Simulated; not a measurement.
# Charge state 0 of P_Si in SiC (P6_3mc), part 2 of 2

How does the lattice of SiC (P6_3mc) respond to P_Si at charge 0, and which states lie at the filling edge? The model is a cell of 108 host atoms with 1 Si taken out and 1 P put in.

Plane-wave PAW DFT, r2SCAN; relaxation and single points of a defect supercell.

So far: Set-up; Relaxation, r2SCAN.

### Step 3. Levels and charges at this geometry

Level of this step: plane-wave PAW DFT, r2SCAN; single point of a neutral defect supercell on the structure relaxed with r2SCAN; PAW set soft_1.

The relaxed structure is kept and the sampling changed to a 2×2×2 shifted mesh. This run also reports how far each state near the gap is spread, and the spin density at the nuclei.

The sampling is now a 2×2×2 shifted mesh.

File q0_M1.point/input.yaml:

```yaml
crystal:
  checkpoint: "../q0_M1.relax.run"
  host: checkpoint
basis:
  ecutwfc: 500
  xc_grid: 2
hamiltonian:
  xc: r2scan
  pseudopotentials: { kind: paw, paw: { folder: soft_1 } }
kpoints:
  mp_grid: { grid: [2, 2, 2], shift: [0.5, 0.5, 0.5] }
magnetization:
  spin_polarized: true
  initial_magnetization: 1
  spin_locking: { lock_magnetization: hard }
scf:
  occupations: { method: fermi_dirac, width: 0.01 }
  max_iter: 60
output:
  forces: true
  eigenvalues: true
  charged_corrections:
    epsilon: [7.09, 7.09, 7.35]
    static_epsilon: [10.43, 10.43, 10.95]
    defect_position: [0.666667, 0.666667, 0.499722]
  eigenstates: { localisation: true }
  populations: true
  efg: {}
  band_densities: [{ bands: [v1, v1] }, { bands: [c1, c1] }]
  write_density: true
  write_potential: true
  volumetric_format: npy
checkpoint:
  read: "../q0_M1.relax.run"
  write: "../q0_M1.point.run"
  compress: false
  write_wavefunctions: false
  write_every: 100000
```

On the command line:

```
> dft run input.yaml --threads 4 --pin off --max-ram 15073MiB --backend cpu --events-out ev --progress --plain --runs-dir out
```

Numbers of over 12 decimals in the logs are rounded to 6 here.

Output:

```text
[...]
crystal.checkpoint: the structure is that of <dir>, a `relax` run, at its step 9: its result, under r2scan at a charge of 0 e; 108 atoms read, 0 with a starting moment; crystal.structure_sha256 for this input is
[...]
Crystal: 108 atoms, lattice volume = 1116.095 Å³
Basis set: ecut = 500 eV, 28399 PW (Γ), exchange–correlation on 144×144×240 points (8 copies of the dense FFT grid, shifted against one another)
Bands: 325, of which v1, the nominal top of the filled ones, is band 217 counted from 1 (216 counted from 0)
Symmetry: 1 space group operations
[...]
k-points: 4 of 8 (time reversal used)
[...]
Stability of the state it starts from, as read at its close in the collinear treatment: not read, because the mixer in use, unlike msr1, does not test its closes by its own steps (another_mixer); its run was given moments
Starting moments: Σ|m| = 1 μB on 108 of 108 sites; this step starts from the density that it was given
[...]
SCF iter  14: F=-48249.738019 eV  HF=-48249.738019 eV  |F-HF|=1.64e-8  |Δ(HF+E_count)|=   9.53e-9  Δρ=6.26e-7 (↑5.89e-7 ↓6.26e-7)  dr2=2.95e-8  dr2_τ=7.85e-11  dr2_m=2.87e-10  M=1.000 μB ∫|m|=1.065 μB  ethr=2.31e-11  ⟨swp⟩=13.0  Hψ=17464  notcnv=0
SCF 1 converged in 14 iterations: F = -48249.738019 eV  dr2 = 2.95e-8
[...]
this state was not tested for a lower state beside it, because the mixer in use, unlike msr1, does not test its closes by its own steps (another_mixer; see scf.mixing.algorithm and scf.lower_state_search)
SCF converged after 14 iterations
Magnetization: 1.0000 μB (217.0000 up, 216.0000 down)
Absolute magnetization: 1.0688 μB (∫|ρ↑−ρ↓|, with the PAW one-centre terms)
[...]
Per-site moments (μB) at R_I (Å): [(0.00156829, 0.776376), (0.00178026, 0.775620), (0.00431096, 0.775766), [... 105 left out ...]
Free energy (F): -48249.738019 eV
[...]
Internal energy: -48249.733386 eV  (E = F + TS)
E sigma→0 (E₀):  -48249.735702 eV
Entropy (-TS):   -0.004634 eV (-0.043 meV/atom)
Fermi energy:    12.073381 (↑ 12.130390, ↓ 10.705098) eV
[...]
--- Forces (eV/Å), atoms counted from 1 ---
  atom   1  Si    -0.00550107     0.00184113     0.03370731
  atom   2  Si    -0.01461276     0.01105654     0.00746925
  [... 26 atoms left out ...]
  atom  29  Si    -0.06086951     0.02421500    -0.09010407
  [... 20 atoms left out ...]
  atom  50  Si    -0.01335408    -0.02432550     0.01018796
  [... 2 atoms left out ...]
  atom  53  Si     0.16324022    -0.09855452     0.13241456
  [... 5 atoms left out ...]
  atom  59  C     -0.09465560     0.03624336    -0.05890763
  [... 11 atoms left out ...]
  atom  71  C     -0.02901131     0.03400425    -0.07001871
  [... 17 atoms left out ...]
  atom  89  Si    -0.06029197     0.01375262    -0.08897190
  [... 8 atoms left out ...]
  atom  98  Si     0.02157082     0.02342746     0.01106596
  [... 2 atoms left out ...]
  atom 101  P      0.21650945    -0.14231185     0.16312131
  [... 2 atoms left out ...]
  atom 104  C      0.06288209    -0.08285717     0.02952685
  [... 2 atoms left out ...]
  atom 107  C     -0.06826527     0.08813101    -0.03451790
  [... 1 atom left out ...]
  max |Σ_I F_I| component: 8.15e-2 eV/Å
--- PAW observables at the nuclei: V_zz in 10²¹ V/m², potentials from the cell's mean, atoms counted from 1 ---
  [... 56 lines on atoms farther from the defect left out ...]
  atom  29  Si V_zz =    +1.180115   η = 0.4540   by run symmetry: allowed
            electrostatic potential = -1361.262676 V   contact ρ = 12850.810604 e/Å³   contact ρ_s (e/Å³): all electrons +0.039046, valence +0.037916
  [... 40 lines on atoms farther from the defect left out ...]
  atom  50  Si V_zz =    +1.363667   η = 0.1383   by run symmetry: allowed
[...]
atom  53  Si V_zz =    +1.314288   η = 0.4070   by run symmetry: allowed
[...]
atom  59  C  V_zz =    +1.803287   η = 0.0652   by run symmetry: allowed
[...]
atom  71  C  V_zz =    +1.749596   η = 0.0353   by run symmetry: allowed
[...]
atom  89  Si V_zz =    +1.161776   η = 0.5162   by run symmetry: allowed
[...]
atom  98  Si V_zz =    +1.328158   η = 0.1314   by run symmetry: allowed
[...]
atom 101  P  V_zz =    -0.249606   η = 0.9826   by run symmetry: allowed
[...]
atom 104  C  V_zz =    +1.960258   η = 0.0123   by run symmetry: allowed
[...]
atom 107  C  V_zz =    +1.772317   η = 0.0810   by run symmetry: allowed
[...]
--- Band table (eV; the first three rows and the last of 8) ---
[...]
[... further k-points left out ...]
--- Löwdin populations: 108 sites ---
  site symbol       q [e]    m [muB]
     0     Si      2.9349     0.0075
     1     Si      2.9333     0.0065
  [... 26 atoms left out ...]
    28     Si      2.9585     0.0182
  [... 20 atoms left out ...]
    49     Si      2.9398     0.0078
  [... 2 atoms left out ...]
    52     Si      2.9644     0.0246
  [... 5 atoms left out ...]
    58      C      4.9167     0.0124
  [... 11 atoms left out ...]
    70      C      4.9170     0.0065
  [... 17 atoms left out ...]
    88     Si      2.9586     0.0178
  [... 8 atoms left out ...]
    97     Si      2.9395     0.0076
  [... 2 atoms left out ...]
   100      P      3.7326     0.0315
  [... 2 atoms left out ...]
   103      C      4.9292     0.0005
  [... 2 atoms left out ...]
   106      C      4.9169     0.0122
  [... 1 atom left out ...]
  spilling = 0.010502 (of n_electrons = 433.000000)
--- Band densities, each state counted as filled ---
  window                                       electrons  max residual (eV)  cut levels
  bands: [v1, v1]                    1.000000 + 1.000000             2.7e-4           0
  bands: [c1, c1]                    1.000000 + 1.000000             1.4e-4           0
```

Elapsed: 8.1 min, on 4 threads of Arm Neoverse V2, shared host; peak memory 9.2 GiB.

The column dr2 measures how far the density is from self-consistency, as an energy; F and HF (Harris–Foulkes) agree once it is small.

Under r2SCAN at a 2×2×2 shifted mesh the largest force component on this structure is 0.22 eV/Å, so it isn't at rest in these settings.

States next to the filling edge at the first k-point, on the run's own zero (eigenstates.tsv). The participation number counts the atoms that a state is spread over, of 108; bands count from 0.

```
spin  band  energy (eV)  occupation  participation  largest share on  share
down   210        8.682        1.00           65.3               C36   0.03
down   211        8.777        1.00           71.6               C44   0.03
down   212        8.901        1.00           76.8                C7   0.02
down   213        8.936        1.00           74.5               C94   0.02
down   214        9.027        1.00           72.5               C91   0.02
down   215        9.154        1.00           78.1               C12   0.02
down   216       12.197        0.00           84.4              P101   0.03
down   217       12.256        0.00           98.6              P101   0.02
down   218       12.516        0.00           89.6              Si64   0.02
down   219       12.550        0.00           93.4              Si52   0.02
down   220       12.811        0.00          102.3              P101   0.02
  up   211        8.769        1.00           71.4               C44   0.03
  up   212        8.893        1.00           77.0                C7   0.02
  up   213        8.929        1.00           74.5               C94   0.02
  up   214        9.019        1.00           72.1               C91   0.02
  up   215        9.148        1.00           78.1               C12   0.02
  up   216       12.124        0.64           77.6              P101   0.03
  up   217       12.212        0.00           94.9              P101   0.02
  up   218       12.470        0.00           84.0              Si64   0.02
  up   219       12.512        0.00           90.3              Si52   0.02
  up   220       12.763        0.00          100.5              P101   0.02
  up   221       13.227        0.00           91.3              P101   0.03
```

Löwdin populations of the atoms near the centre, and their excess over far atoms of the same element, which can also hold differences between inequivalent host sites (the log counts sites from 0):

```
atom  distance from the centre (Å)  electrons  excess
P101                          0.02      3.733       -
 C59                          1.83      4.917  -0.061
C107                          1.83      4.917  -0.060
C104                          1.83      4.929  -0.048
 C71                          1.84      4.917  -0.060
Si89                          3.08      2.959   0.013
Si29                          3.08      2.958   0.013
Si50                          3.08      2.940  -0.005
```

The atoms' spheres hold 0.19 of the 1 μB, none over 0.01 μB.

Isotropic hyperfine couplings from the contact spin densities (Fermi contact term with core polarisation, no dipolar part), the largest:

```
atom  isotope  distance from the centre (Å)  contact spin density (e/Å³)  A (MHz)
 C59      13C                          1.83                        0.243     40.5
C107      13C                          1.83                        0.240     40.0
P101      31P                          0.02                        0.109     29.1
 C11      13C                          4.74                        0.168     28.0
 C71      13C                          1.84                        0.149     24.8
 C69      13C                          4.73                        0.113     18.9
 C81      13C                          5.66                        0.113     18.8
 C21      13C                          5.66                        0.113     18.8
Si50     29Si                          3.08                        0.139    -18.3
Si98     29Si                          3.09                        0.137    -18.0
```

Spin density in the ac plane at fractional y = 0.667, through the centre, with atoms of Si and C and P within 0.45 Å of it.

Values in units of 1e-3 e/Å³, 13 rows by 16 columns, each cell a mean:
```
 0.4  0.5  0.4  0.5  0.8  0.2  0.2  0.5  0.5  0.7  0.5  0.3  0.6  0.6  0.7  0.7
 1.8  0.4  0.2  0.2  0.1  0.7  0.5  0.2  0.2  0.3  0.8  0.8  0.3  0.2  0.1  1.1
 0.6  0.2  0.8  1.0  0.6  0.4  0.2  1.0  1.5  0.9  0.5  0.1  0.9  2.4  1.5  0.8
 0.5  0.2  0.5  0.8  0.7  0.5  0.4  0.2  0.7  1.0  0.7  0.4  0.7  1.1  1.1  0.9
 5.3  3.7  0.8  0.8  2.8  3.9  4.5  2.6  0.7  2.9  3.6  3.3  2.0  0.5  3.8  5.8
 5.7  2.3  0.0  0.4  2.1  4.6  3.7  0.8 -0.1  2.3  5.9  5.4  1.2  0.0  1.7  5.0
 1.1  2.6  2.3  1.7  0.8  0.8  1.4  1.3  2.0  3.6  1.8  4.7  3.4  0.9  0.2  0.4
 1.9  0.9  0.6  0.5  0.7  1.6  1.1  0.6  0.7  0.6  0.2  1.4  0.9  0.3  0.3  1.2
 1.1  0.4  0.5  0.4  0.4  0.8  0.5  0.7  0.7  0.3 -0.1  0.2  0.6  0.6  0.3  0.8
 0.1  0.4  0.9  0.6  0.1  0.0  0.2  0.7  0.8  0.2  0.0  0.1  0.5  0.6  0.2  0.0
 1.2  1.1  0.2  0.5  0.9  1.0  1.1  0.4  0.2  1.0  1.0  1.0  0.6  0.1  0.9  1.2
 2.1  1.4  0.3  0.4  1.3  1.7  1.6  0.7  0.3  1.2  1.6  1.4  0.7  0.2  1.1  2.1
 0.7  0.2  0.1  0.3  0.6  0.6  0.3  0.1  0.1  0.5  0.7  0.4  0.2  0.2  0.4  0.8
```
Columns run along a (9.2 Å), rows up along c (15.1 Å). Atoms in or near the plane, at fractional coordinates: Si at (0.00, 0.50), Si at (0.00, 0.00), C at (0.00, 0.87), C at (0.00, 0.37), Si at (0.33, 0.50), Si at (0.33, 0.00), C at (0.33, 0.87), C at (0.33, 0.37), P at (0.67, 0.50), Si at (0.67, 0.00), C at (0.67, 0.87), C at (0.67, 0.38).

Valence density in the ac plane at fractional y = 0.667, through the centre, with atoms of Si and C and P within 0.45 Å of it. It is the smooth field of the valence electrons, not physical close to the nuclei.

Values in e/Å³, 13 rows by 16 columns, each cell a mean:
```
0.6 0.3 0.2 0.2 0.4 0.6 0.4 0.2 0.2 0.3 0.6 0.5 0.3 0.2 0.2 0.5
1.5 0.8 0.3 0.4 1.0 1.6 1.1 0.4 0.3 0.8 1.5 1.4 0.5 0.2 0.5 1.3
0.4 0.3 0.2 0.3 0.3 0.4 0.3 0.3 0.2 0.3 0.4 0.3 0.3 0.2 0.3 0.3
0.1 0.2 0.6 0.5 0.2 0.1 0.2 0.5 0.6 0.2 0.1 0.1 0.4 0.6 0.4 0.1
0.1 0.2 0.4 0.4 0.2 0.1 0.2 0.4 0.4 0.2 0.1 0.1 0.3 0.5 0.3 0.1
0.2 0.3 0.4 0.3 0.3 0.2 0.2 0.3 0.4 0.3 0.3 0.3 0.3 0.4 0.3 0.2
0.2 0.4 0.3 0.4 0.3 0.2 0.3 0.4 0.4 0.6 0.4 0.5 0.5 0.3 0.4 0.3
1.2 0.5 0.2 0.2 0.8 1.2 0.7 0.2 0.2 0.6 1.3 1.1 0.3 0.1 0.3 1.0
1.1 0.6 0.3 0.4 0.8 1.1 0.8 0.4 0.3 0.6 1.0 0.9 0.4 0.3 0.5 1.0
0.1 0.2 0.3 0.3 0.1 0.1 0.1 0.3 0.3 0.2 0.1 0.1 0.2 0.3 0.2 0.1
0.1 0.3 0.7 0.5 0.2 0.1 0.2 0.5 0.7 0.3 0.1 0.1 0.4 0.7 0.4 0.1
0.1 0.2 0.3 0.2 0.1 0.1 0.1 0.2 0.3 0.2 0.1 0.1 0.2 0.3 0.2 0.1
0.2 0.4 0.5 0.5 0.4 0.2 0.4 0.5 0.5 0.4 0.2 0.3 0.5 0.5 0.4 0.3
```
Columns run along a (9.2 Å), rows up along c (15.1 Å). Atoms in or near the plane, at fractional coordinates: Si at (0.00, 0.50), Si at (0.00, 0.00), C at (0.00, 0.87), C at (0.00, 0.37), Si at (0.33, 0.50), Si at (0.33, 0.00), C at (0.33, 0.87), C at (0.33, 0.37), P at (0.67, 0.50), Si at (0.67, 0.00), C at (0.67, 0.87), C at (0.67, 0.38).

Electrostatic potential energy in the ac plane at fractional y = 0.667, through the centre, with atoms of Si and C and P within 0.45 Å of it. With pseudopotentials it is smooth inside the atoms' cores, unlike the true potential.

Values in eV, 13 rows by 16 columns, each cell a mean:
```
-11   1  11   9  -5 -11  -5   9  11   1 -11  -9   6  11   6  -9
-28   2   7   8  -7 -29  -9   7   7   2 -26 -20   7   6   7 -18
  8   9   4   6  10   8  10   6   4   9   9   9   8   3   8   9
 13  11   7   8  12  13  12   8   7  11  13  12   9   6   9  12
 11   8   3   4  10  11  10   5   2   8  11  11   6   2   6  11
 -1   8  10  10   5  -1   5  10   9   7  -2   1   9   9   9   2
-17  -8   9   6 -17 -15 -16   7   8 -11 -33 -29   1   9   1 -20
-14   6  11  10  -1 -16   0  10  11   4 -17 -10   9  11   9  -8
-12   4   2   4  -2 -14  -1   4   2   4 -11  -6   6   1   5  -8
 13  11   9  10  12  13  12  10   9  11  13  13  10   9  11  13
 12   9   2   4  10  12  10   4   2   9  12  11   6   1   7  11
 10  10   8   9  10  10  10   9   8  10  10  10  10   8  10  10
-12  -3   9   8  -9 -11  -9   7   9  -2 -12 -12   3   9   4 -13
```
Columns run along a (9.2 Å; values clipped at the 3rd and 97th percentile), rows up along c (15.1 Å). Atoms in or near the plane, at fractional coordinates: Si at (0.00, 0.50), Si at (0.00, 0.00), C at (0.00, 0.87), C at (0.00, 0.37), Si at (0.33, 0.50), Si at (0.33, 0.00), C at (0.33, 0.87), C at (0.33, 0.37), P at (0.67, 0.50), Si at (0.67, 0.00), C at (0.67, 0.87), C at (0.67, 0.38).

From the caveats of place-levels on the r2SCAN run of this state at a 2×2×2 shifted mesh, each cut to its opening words:

- charge 0 (1 μB): a band-filling correction moves a carrier to the host's band edge, which changes its energy by -0.064 eV
- charge 0 (1 μB): its alignment with the host at atomic sites is doubtful: the mean over the far sites moves by -0.0772 eV from their farther parts to their nearer, more than [...]
- charge 0 (1 μB): its sublattices stand up to 0.0116 Å off the host's, which by the two runs' forces adds about +0.01 eV to its energy against the host's, and moves the band [...]
- charge 0 (1 μB): its moments are held at its close (magnetization.spin_locking), by a field of 0.056 eV a Bohr magneton, and its energy and levels are of the state that this [...]
- charge 0 (1 μB): flagged: stability check not made

### Step 4. Outcome

* charge: 0
* total moment: 1.00 μB, locked in the input
* energy gained in the first finished relaxation of this state as set up: 3.81 eV, from the randomly displaced start
* largest displacement from the ideal sites: 0.06 Å
* neighbours of P101: C 1.82, C 1.83, C 1.83, C 1.84, Si 3.08, Si 3.08, Si 3.08, Si 3.09, Si 3.09, Si 3.09, Si 3.09, Si 3.09, Si 3.09, Si 3.10 Å
* move of P101 off its site: 0.02 Å
* states at the filling edge: filled in part

What this shows: At charge 0 the cell relaxes by 3.81 eV from its start (a figure that depends in part on that start) in its first finished relaxation; after the last one (r2SCAN) atoms stand up to 0.06 Å from the ideal sites. place-levels (r2SCAN) holds charge 0 at 1 μB, and puts (+1/0) at 2.41 eV (with band filling) and (0/−1) at 2.42 eV (with band filling) above the valence top, with a gap of 2.37 eV. The energy fell by 3.810 eV from the randomly displaced start; against the sites as typed, C104 ends farthest off, by 0.06 Å. Under r2SCAN at a 2×2×2 shifted mesh, some levels at the filling edge are filled in part, under a smearing of 0.01 eV. Under r2SCAN at a 2×2×2 shifted mesh, the place-levels run that reads this state adds a band-filling term of -0.06 eV, which it does where it finds carriers beyond a band edge of the host. Under r2SCAN the spin or a carrier reads as spread out; as far as it is, those hyperfine couplings shrink as the cell grows and aren't those of a centre alone. Keep in mind: r2SCAN makes the gap too small and tends to spread out bound carriers; force components of up to 0.22 eV/Å remain in a run at the final settings.

[Logs are printed without paths, hosts, clocks, repeated set-up lines and the standing remarks that a program may print on its own settings, such as how far it seeks lower states.]

[Hosts, paths, dates, database ids (printed as entryN), source tags and the programs' standing remarks are cut or masked in the printed files.]

[A defect's name tells the site on which it was built; relaxed atoms can leave that site.]

[For some hosts the program warned that the k-mesh of the response run may be too coarse for force constants and the static dielectric constant; such warnings are not shown here.]
